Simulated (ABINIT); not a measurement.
# Beyond one shot: SnS (Pnma), part 3 of 3

Wanted: G0W0 and self-consistent gaps of SnS (Pnma), with the cost of the cycles.

ABINIT 10.8.3; PBE and many-body steps on it, plane waves. Known limits of the many-body steps: not at the basis limit; no spin-orbit coupling; coarse k mesh.

So far. Step 7 (evGW0, cycle 3): Against the cycle before, the gap moves by +0.004 eV. Step 10 (evGW, cycle 1): Against G0W0 in ABINIT (1×4×4 mesh, 235 bands, screening to 106.1 eV, Godby-Needs plasmon pole), the gap moves by +0.111 eV.

### 12. Screening, 1×4×4 mesh, 235 bands, screening to 106.1 eV

This step: RPA screening on PBE from quasiparticle energies, plane waves, norm-conserving pseudopotentials.

The input, run.abi:

```
acell 3*1.0 Angstrom
rprim 
  11.200000000000 0.000000000000 0.000000000000
  0.000000000000 3.987000000000 0.000000000000
  0.000000000000 0.000000000000 4.334000000000
ntypat 2
znucl 50 16
natom 8
typat 1 1 1 1 2 2 2 2
xred 
  0.119400000000 0.250000000000 0.119800000000
  0.380600000000 0.750000000000 0.619800000000
  0.619400000000 0.250000000000 0.380200000000
  0.880600000000 0.750000000000 0.880200000000
  0.850800000000 0.250000000000 0.479300000000
  0.649200000000 0.750000000000 0.979300000000
  0.350800000000 0.250000000000 0.020700000000
  0.149200000000 0.750000000000 0.520700000000
pp_dirpath "pseudos"
pseudos "Sn.upf, S.upf"
ecut 38
ngkpt 1 4 4
nshiftk 1
shiftk 0 0 0
kptopt 1
chksymbreak 0
istwfk *1
occopt 1
irdwfk 1
optdriver 3
nband 235
ecuteps 3.9
inclvkb 2
awtr 1
symchi 1
irdqps 1
gwcalctyp 10
nqptdm 8
qptdm 
  0.0000000000 0.2500000000 0.0000000000
  0.0000000000 0.5000000000 0.0000000000
  0.0000000000 0.0000000000 0.2500000000
  0.0000000000 0.2500000000 0.2500000000
  0.0000000000 0.5000000000 0.2500000000
  0.0000000000 0.0000000000 0.5000000000
  0.0000000000 0.2500000000 0.5000000000
  0.0000000000 0.5000000000 0.5000000000
indata_prefix "in"
outdata_prefix "out"
tmpdata_prefix "tmp"
```

The input, mrgscr.stdin:

```
2
merged
q0_SCR
out_SCR
1
```

Started as:

```sh
$ OMP_NUM_THREADS=1 mpirun -n 24 abinit run.abi > log; mrgscr < mrgscr.stdin
```

Numbers of over 12 decimals in the logs are rounded to 6 here.

Output:

```text
.Version 10.8.3 of ABINIT. v10.8.2 released Aug 2026.

 Symmetries : space group Pn m a (# 62); Bravais oP (primitive ortho.)
[... echo of the input left out ...]
== DATASET  1 ==================================================================
-   mpi_nproc: 24, omp_nthreads: 1 (-1 if OMP is not activated)

--- !DatasetInfo
iteration_state: {dtset: 1, }
dimensions: {natom: 8, nkpt: 9, mband: 235, nsppol: 1, nspinor: 1, nspden: 1, mpw: 14643, }
cutoff_energies: {ecut:  38.0, pawecutdg:  -1.0, }
[...]
q-point number  1        q = ( 0.000000, 0.250000, 0.000000) [r.l.u.]
--------------------------------------------------------------------------------
[... chi0 elements left out ...]
  Average fulfillment of the sum rule on Im[epsilon] for q-point    2 :     55.79  [%]

--------------------------------------------------------------------------------
  q-point number  2        q = ( 0.000000, 0.500000, 0.000000) [r.l.u.]
--------------------------------------------------------------------------------
[... chi0 elements left out ...]
  Average fulfillment of the sum rule on Im[epsilon] for q-point    3 :     51.83  [%]

 [... 6 further q-points ...]
```

Wall time 5.7 min (24 MPI ranks of Arm Neoverse N1, shared host); peak memory 20 GiB.

Numbers from this step:

* plasma frequency: 28.25 eV
* plane waves in the screening matrix: 487

This screening reads the quasiparticle levels of the cycle before.

### 13. evGW, cycle 2

This step: evGW on PBE, plane waves, norm-conserving pseudopotentials.

run.abi, as its differences from that of step 12:

```diff
@@ -29,12 +29,10 @@
 irdwfk 1
-optdriver 3
+optdriver 4
 nband 235
-ecuteps 3.9
-inclvkb 2
-awtr 1
-symchi 1
-irdqps 1
 gwcalctyp 10
-nqptdm 8
-qptdm 
+ecutsigx 38
+symsigma 1
+nkptgw 9
+kptgw 
+  0.0000000000 0.0000000000 0.0000000000
   0.0000000000 0.2500000000 0.0000000000
@@ -47,2 +45,16 @@
   0.0000000000 0.5000000000 0.5000000000
+bdgw 
+  41 64
+  41 64
+  41 64
+  41 64
+  41 64
+  41 64
+  41 64
+  41 64
+  41 64
+ecuteps 3.9
+irdscr 1
+ppmodel 1
+irdqps 1
 indata_prefix "in"
```

Started as:

```sh
$ OMP_NUM_THREADS=1 mpirun -n 24 abinit run.abi > log
```

Output:

```text
.Version 10.8.3 of ABINIT. v10.8.2 released Aug 2026.

 Symmetries : space group Pn m a (# 62); Bravais oP (primitive ortho.)
[... echo of the input left out ...]
== DATASET  1 ==================================================================
-   mpi_nproc: 24, omp_nthreads: 1 (-1 if OMP is not activated)

--- !DatasetInfo
iteration_state: {dtset: 1, }
dimensions: {natom: 8, nkpt: 9, mband: 235, nsppol: 1, nspinor: 1, nspden: 1, mpw: 14643, }
cutoff_energies: {ecut:  38.0, pawecutdg:  -1.0, }
[...]
.  kptgw no:  3; Maximum DeltaE = (  -0.005   0.000) for band index:  2
[...]
.  kptgw no:  8; Maximum DeltaE = (  -0.003   0.001) for band index:  1
.  kptgw no:  9; Maximum DeltaE = (  -0.002   0.000) for band index:  3

== END DATASET(S) ==============================================================
================================================================================

 -outvars: echo values of variables after computation  --------
           etotal      0.0000000000E+00
            nband         235
             nkpt           9
          spgroup          62
 [... the other variables as echoed above ...]

 Calculation completed.
```

Wall time 12 min (24 MPI ranks); peak memory 40 GiB.

Numbers from this step:

```
quasiparticle gap on the mesh                         : 1.439 eV
gap of the density functional on the mesh             : 1.028 eV
k of the valence top                                  : 0, 0, 0.5
k of the conduction bottom                            : 0, 0, 0
least direct quasiparticle gap on the computed points : 1.817 eV
```

Against the cycle before, the gap moves by +0.002 eV.

### 14. The runs together

Times are wall times on 24 MPI ranks of Arm Neoverse N1, shared host, good to a factor of about two. A run's time includes the screening step that it read.

| run | mesh | bands | screening cutoff (eV) | DFT gap (eV) | gap on the mesh (eV) | direct (eV) | ε∞ used | time |
| --- | --- | --- | --- | --- | --- | --- | --- | --- |
| G0W0 | 1×4×4 | 235 | 106.1 | 1.028 | 1.326 | 1.701 | 13.15 | 8.8 min |
| evGW0, cycle 1 | 1×4×4 | 235 | 106.1 | 1.028 | 1.400 | 1.774 | 13.15 | 21 min |
| evGW0, cycle 2 | 1×4×4 | 235 | 106.1 | 1.028 | 1.362 | 1.739 | 13.15 | 20 min |
| evGW0, cycle 3 | 1×4×4 | 235 | 106.1 | 1.028 | 1.366 | 1.741 | 13.15 | 20 min |
| evGW, cycle 1 | 1×4×4 | 235 | 106.1 | 1.028 | 1.437 | 1.815 | 11.44 | 18 min |
| evGW, cycle 2 | 1×4×4 | 235 | 106.1 | 1.028 | 1.439 | 1.817 | 11.22 | 21 min |

### 15. Results

| Property | Result |
| --- | --- |
| G0W0 | 1.326 eV |
| evGW0, cycle 1 | 1.400 eV |
| evGW0, cycle 2 | 1.362 eV |
| evGW0, cycle 3 | 1.366 eV |
| evGW, cycle 1 | 1.437 eV |
| evGW, cycle 2 | 1.439 eV |
| known limits | not at the basis limit; no spin-orbit coupling; coarse k mesh |

**Reading.** Only the bands that the input lists are updated; the others, empty or deep, keep the functional's energies or take a rigid shift. The evGW loop starts from the last levels of evGW0, so its cycles and time come on top of those. evGW0 ends at 1.37 eV, +0.04 eV from G0W0, after 3 cycles that took 37 min beside the first screening; the last moved the gap by 0.004 eV. evGW ends at 1.44 eV, +0.11 eV from G0W0, after 2 cycles that took 39 min beside the first screening; the last moved the gap by 0.002 eV. The first cycle of evGW0 takes the full correction, without the factor Z, so it overshoots the one-shot value. Against experiment, by evGW, cycle 2: the gap of 1.44 eV lies +0.28 eV from the measured 1.16 eV (indirect, 20 K, 2024); the direct gap of 1.82 eV lies +0.59 eV from the measured 1.23 eV (direct, 20 K, 2024); the direct gap of 1.82 eV lies +0.52 eV from the measured 1.3 eV (direct, 300 K, 2020); the gap of 1.44 eV lies +0.37 eV from the measured 1.07 eV (kind not stated, quoted 2023); the gap of 1.44 eV lies +0.35 eV from the measured 1.09 eV (indirect, 300 K, 2024). An exciton line or allowed optical edge lies below the quasiparticle gap by the binding energy; a forbidden edge can push the onset above it. These are gaps on the mesh, at modest bands and cutoff. The calculation has static nuclei and no excitons; a measured gap holds zero-point and thermal motion, which mostly lowers it. Bands and cutoff are finite, so the gap is not at the basis limit. The miss can reach some tenths of an eV and take either sign; the mesh is an error of its own. A denser mesh or path gives a starting gap of 0.84 eV: the GW mesh misses a band edge, so its gaps are not the fundamental one. The 1×4×4 mesh is coarse for this cell, which bears on the long-range parts of exchange and screening. In the updated screening the q = 0 part is built from Kohn-Sham bands under a rigid shift, the other q from the quasiparticle levels. The many-body steps are scalar-relativistic: spin-orbit coupling is not in them.

[Paths, hosts, dates, memory and timing lines, banners, echoed tables and standing remarks are left out of the program output.]

[Logs are printed without paths, hosts, clocks, repeated set-up lines and the standing remarks that a program may print on its own settings, such as how far it seeks lower states.]

[Runs of the session that timed out or met a known fault of the program may be left out.]

[Hosts, paths, dates, database ids (printed as entryN), source tags and the programs' standing remarks are cut or masked in the printed files.]

[G0W0 gaps are taken among the corrected bands and points alone; a level outside them can change the order at an edge.]

[Where the unnamed code stands beside ABINIT at settings called matched, ABINIT's density can come from a denser mesh and the files from another edition; pairs whose starting gaps differed by over 0.03 eV were left out, so agreement reads better than it is.]
